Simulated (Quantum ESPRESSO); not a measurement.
# Calculated records

**TbP: energy against a fixed spin moment**

It takes space group Fm-3m (No. 225, cubic). Conventional cell: a = 5.688 Å, b = 5.688 Å, c = 5.688 Å, α = 90.00°, β = 90.00°, γ = 90.00°. Tb has 6 P at 2.84 Å nearest. Nearest to P lie 6 Tb at 2.84 Å. Farther neighbours are not listed.

```
Tb P
1.0
     0.00000    2.84400    2.84400
     2.84400    0.00000    2.84400
     2.84400    2.84400    0.00000
Tb P
1 1
Direct
  0.00000 0.00000 0.00000
  0.50000 0.50000 0.50000
```

| Item | Value |
| --- | --- |
| method | PBE; plane waves with SSSP 1.3 efficiency PBE potentials, no spin-orbit coupling (and 1 further level or step) |
| program | Quantum ESPRESSO 7.5 |
| settings of one run | SSSP 1.3 efficiency PBE, cutoff 680.28 eV, 8×8×8 k-mesh, 22 bands, fermi-dirac occupations, smearing width 0.1 eV, collinear spin, SCF threshold 4.00e-9, starting moments 6 0 μB |
| cost | 13 runs, 21 min in all on 2 MPI ranks of Arm Neoverse V1, shared host (the runs of this entry) |
| notes | The run is spin-polarised, with a total moment of 6.01 μB a cell (absolute 6.03). Known weakness: open f shell state may not be lowest. The cell holds one seeded atom, so opposed orders, which may lie lower, cannot form in it. Open 4f shells have many stationary orbital fillings, so the state need not be the lowest, and spin-only moments miss the orbital part. Without a U the 4f states are treated as itinerant, which they seldom are. |
| moment of the free run | 6.01 μB a cell |
| energy at zero total moment | 5361 meV a cell over the lowest |

At zero total moment the site moments vanish, so the 5361 meV a cell is the energy of forming them. The points show one minimum alone.

[Logs and program files are shortened in this print: banners, set-up blocks, solver, clock and traceback lines can be left out without a mark of their own.]

[Logs are printed without paths, hosts, clocks, repeated set-up lines and the standing remarks that a program may print on its own settings, such as how far it seeks lower states.]

[Hosts, paths, dates, database ids (printed as entryN), source tags and the programs' standing remarks are cut or masked in the printed files.]

[Where a cell is said to come from a database of computed structures, the database is the Materials Project.]
